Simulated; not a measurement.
# BaZrO3 (Pm-3m): the dielectric response by several routes

Aim: the electronic dielectric constant of BaZrO3 (Pm-3m) by perturbation theory, a sum over states and the RPA step of G0W0.

Calculated with an electronic-structure code; linear response on PBE, plane waves, PAW.

Report form: the programs' logs are mostly left out.

## 1. Starting point

The structure is cubic, space group Pm-3m (No. 221). The conventional cell has a = 4.191 Å, b = 4.191 Å, c = 4.191 Å, α = 90.00°, β = 90.00°, γ = 90.00°. Ba has 12 O at 2.96 Å nearest. Zr has 6 O at 2.10 Å nearest. Nearest to O lie 2 Zr at 2.10 Å and 4 Ba at 2.96 Å. Farther neighbours and most contacts between anions are not listed.

The cell and positions come from the Crystallography Open Database and are kept as given unless a step says otherwise. Spin-orbit coupling is left out unless a step names it. The default PAW set here is soft_2. Its files were made with PBE.

## 2. Response to a homogeneous field

ε∞ sets how strongly the crystal screens. Perturbation theory gives it with local fields and without a sum over empty bands.

This step: dielectric response by perturbation theory, PBE, plane waves, PAW.

The input, input.yaml:

```yaml
crystal:
  lattice:
    - [4.19134, 0.0, 0.0]
    - [0.0, 4.19134, 0.0]
    - [0.0, 0.0, 4.19134]
  atoms:
    - { symbol: Ba, position: [0.0, 0.0, 0.0] }
    - { symbol: Zr, position: [0.5, 0.5, 0.5] }
    - { symbol: O, position: [0.0, 0.5, 0.5] }
    - { symbol: O, position: [0.5, 0.0, 0.5] }
    - { symbol: O, position: [0.5, 0.5, 0.0] }
kpoints:
  mp_grid: { grid: [6, 6, 6] }
hamiltonian:
  xc: pbe
scf:
  occupations: { method: fixed }
dielectric: {}
```

The run is started by

```bash
dft run input.yaml --threads 3 --pin off --max-ram 64512MiB --backend cuda --events-out ev --progress --plain --runs-dir out --devices 1 --max-vram 24GiB  # rebuilt from the run's record
```

It took 20 s on 1 × NVIDIA H100 80GB HBM3 (shared by 3 runs) with 3 threads of AMD EPYC 7R13 (Zen 3), shared host; peak memory 1.3 GiB.

This step gave:

```
stated error of ε∞ : 0.016
```

One over ε∞ averages 0.21, somewhat under the quarter of exact exchange in PBE0.

High-frequency dielectric tensor:

```
4.86 0.00 0.00
0.00 4.86 0.00
0.00 0.00 4.86
```

Born effective charge (e), principal values of the symmetric part by kind of site:

```tsv
atom	atoms with these values	low	middle	high	mean
Ba1	1	2.75	2.75	2.75	2.75
Zr2	1	6.10	6.10	6.10	6.10
O3	3	-4.82	-2.02	-2.02	-2.95
```

In full for Ba1:

```
2.75 0.00 0.00
0.00 2.75 0.00
0.00 0.00 2.75
```

## 3. Independent-particle spectrum

The independent-particle spectrum shows where the oscillator strength lies, before excitons and local fields.

This step: independent-particle optics on PBE, plane waves, PAW.

input.yaml: that of step 2 with these lines changed.

```diff
@@ -17,2 +17,4 @@
   occupations: { method: fixed }
-dielectric: {}
+  n_extra_bands: 50
+output:
+  optics: { e_range: [0, 25], de: 0.1, sigma: 0.2 }
```

Run time: 30 s. Hardware: 1 × NVIDIA H100 80GB HBM3 (shared by 3 runs) with 3 threads; peak memory 1.4 GiB; 64 s of CPU time.

Numbers from this step:

| Property | Result |
| --- | --- |
| ε∞ without local fields (xx, yy, zz) | 4.986, 4.986, 4.986 |
| electrons in the f-sum (xx, yy, zz) | 30.82, 30.82, 30.82 |
| bands in the explicit sum (the static value is completed to all bands) | 70 |

The sum gives ε∞ = 4.99 without local fields.

The ε₂, xx=yy=zz has structure finer than the step of the table below, so its rows give means over 1 eV, whole bins alone (the curve runs from 0 to 25 eV). Peaks (eV: height): 6.3: 8.51, 8.0: 7.46, 9.4: 6.89, 19.0: 4.10.

Independent particles, no local fields, Gaussian width 0.2 eV. The ε₂, xx=yy=zz by photon energy; means over each step:

```tsv
photon energy (eV)	ε₂, xx=yy=zz
2	0
3	0.0210
4	1.06
5	3.62
6	6.64
7	3.54
8	5.84
9	5.37
10	5.55
11	2.78
12	1.41
13	0.930
14	0.893
15	0.745
16	1.86
17	2.86
18	3.64
19	3.34
20	1.42
21	1.58
22	1.02
23	0.642
24	0.495
```

The loss function, xx=yy=zz has structure finer than the step of the table below, so its rows give means over 1 eV, whole bins alone (the curve runs from 0 to 25 eV). Peaks (eV: height): 13.1: 1.11, 24.0: 2.22.

Independent particles, no local fields, Gaussian width 0.2 eV. Table of loss function, xx=yy=zz by photon energy; means over each step:

photon energy (eV), loss function, xx=yy=zz and a bar:
```
        2       0.00 
        3       0.00 
        4       0.02 
        5       0.05 #
        6       0.09 #
        7       0.17 ###
        8       0.13 ##
        9       0.16 ##
       10       0.18 ###
       11       0.31 #####
       12       0.66 ##########
       13       0.90 ##############
       14       0.51 ########
       15       0.21 ###
       16       0.19 ###
       17       0.22 ###
       18       0.26 ####
       19       0.26 ####
       20       0.57 #########
       21       0.57 #########
       22       0.77 ############
       23       1.36 #####################
       24       1.93 ##############################
```

Independent particles, no local fields, Gaussian width 0.2 eV. ε₁, xx=yy=zz against photon energy:

```tsv
photon energy (eV)	ε₁, xx=yy=zz
0	4.94
1	5.02
2	5.28
3	5.92
4	7.44
5	7.57
6	6.59
7	2.71
8	3.23
9	2.96
10	-0.820
11	-1.25
12	-0.559
13	0.185
14	1.01
15	1.80
16	2.39
17	2.08
18	0.761
19	-0.728
20	-0.706
21	-0.550
22	-0.515
23	-0.215
24	0.0430
25	0.142
```

## 4. RPA screening from the G0W0 run

G0W0 replaces the xc potential by the self-energy, built once from these orbitals. Only a window of levels is corrected, while the sums run over the empty bands that the input names.

This step: G0W0 on PBE, plane waves, PAW.

input.yaml, the sections that differ from step 3:

```yaml
kpoints:
  mp_grid: { grid: [4, 4, 4] }
scf:
  occupations: { method: fixed }
gw:
  n_empty_bands: 472
  ecut_chi: 200.0
  qp_bands: [v2, c2]
  qp_kpoints: band_edges
  screening: { model: contour_deformation }
# crystal, hamiltonian: as in step 3
# output: removed
```

Wall time 14 s (1 × NVIDIA H100 80GB HBM3 (shared by 3 runs) with 3 threads); peak memory 1.6 GiB; 15 s of CPU time.

This step gave:

```yaml
bands_summed: 492
rpa_eps_infinity_on_this_mesh_eigenvalues: 4.734, 4.734, 4.734
plane_waves_in_the_screening_matrix: 461
g0w0_gap_on_the_mesh: 4.728 eV
k_of_the_valence_top: -0.5, -0.5, -0.5
k_of_the_conduction_bottom: 0, 0, 0
starting_gap_on_the_mesh: 3.234 eV
least_direct_g0w0_gap_on_the_computed_points: 4.978 eV
```

The gap on the mesh goes from 3.23 eV to 4.73 eV, a correction of +1.49 eV. Between the two edge states, bare exchange in place of the xc potential would open the gap by 10.68 eV, and correlation takes back 9.19 eV.

Mean over the mesh in bins of 0.25 1/Å. The static inverse dielectric function, diagonal by length of q+G:

```tsv
length of q+G (Å⁻¹)	static inverse dielectric function, diagonal
0.37	0.248
0.53	0.270
1.04	0.383
1.26	0.437
1.51	0.498
1.99	0.605
2.25	0.657
2.49	0.701
3.01	0.779
3.26	0.808
3.50	0.831
4.00	0.870
4.25	0.887
4.51	0.901
5.01	0.925
5.26	0.936
5.50	0.945
6.00	0.960
6.25	0.966
6.49	0.971
6.99	0.980
7.18	0.983
```

## 5. The values together

Times are wall times on 1 × NVIDIA H100 80GB HBM3 (shared by 3 runs) with 3 threads of AMD EPYC 7R13 (Zen 3), shared host, good to a factor of about two.

```tsv
method	mesh	ε∞, low	middle	high	mean	time
perturbation theory (local fields and xc kernel)	6×6×6 (response on 216 points)	4.86	4.86	4.86	4.86	20 s
sum over states (no local fields)	6×6×6	4.99	4.99	4.99	4.99	30 s
RPA with local fields, on the GW mesh	4×4×4	4.73	4.73	4.73	4.73	14 s
```

## 6. Summary of results

```yaml
perturbation_theory_local_fields_and_xc_kernel: 4.86, 4.86, 4.86
sum_over_states_no_local_fields: 4.99, 4.99, 4.99
rpa_with_local_fields_on_the_gw_mesh: 4.73, 4.73, 4.73
```

**Reading.** Mean Born effective charge: Ba1 2.75, Zr2 6.10, O3 -2.95 e. Distinct peaks of the ε₂, xx=yy=zz stand at 6.3, 8.0, 9.4 and 19.0 eV; the one at 6.3 eV is strongest. The most distinct maxima of the loss function, xx=yy=zz lie at 13.1 and 24.0 eV, the highest at 24 eV. The sum without local fields gives 4.99 in the mean against 4.86 by perturbation theory; local fields lower ε∞ and the xc kernel gives part of it back, though the sum also carries the error of its own mesh. The RPA values on the 4×4×4 mesh average 0.97 times those of perturbation theory (means 4.73 and 4.86). Without the xc kernel RPA should lie a little lower, and the mean does, by little. PBE usually puts the gap too low, which tends to raise ε∞. Ions are clamped, so the lattice part of the static constant is not in these numbers.

[Paths, hosts, dates, memory and timing lines, banners, echoed tables and standing remarks are left out of the program output.]

[Logs are printed without paths, hosts, clocks, repeated set-up lines and the standing remarks that a program may print on its own settings, such as how far it seeks lower states.]

[Runs of the session that timed out or met a known fault of the program may be left out.]

[Cells called generated may have been cut or substituted from an entry of the Crystallography Open Database or the Materials Project.]

[Hosts, paths, dates, database ids (printed as entryN), source tags and the programs' standing remarks are cut or masked in the printed files.]
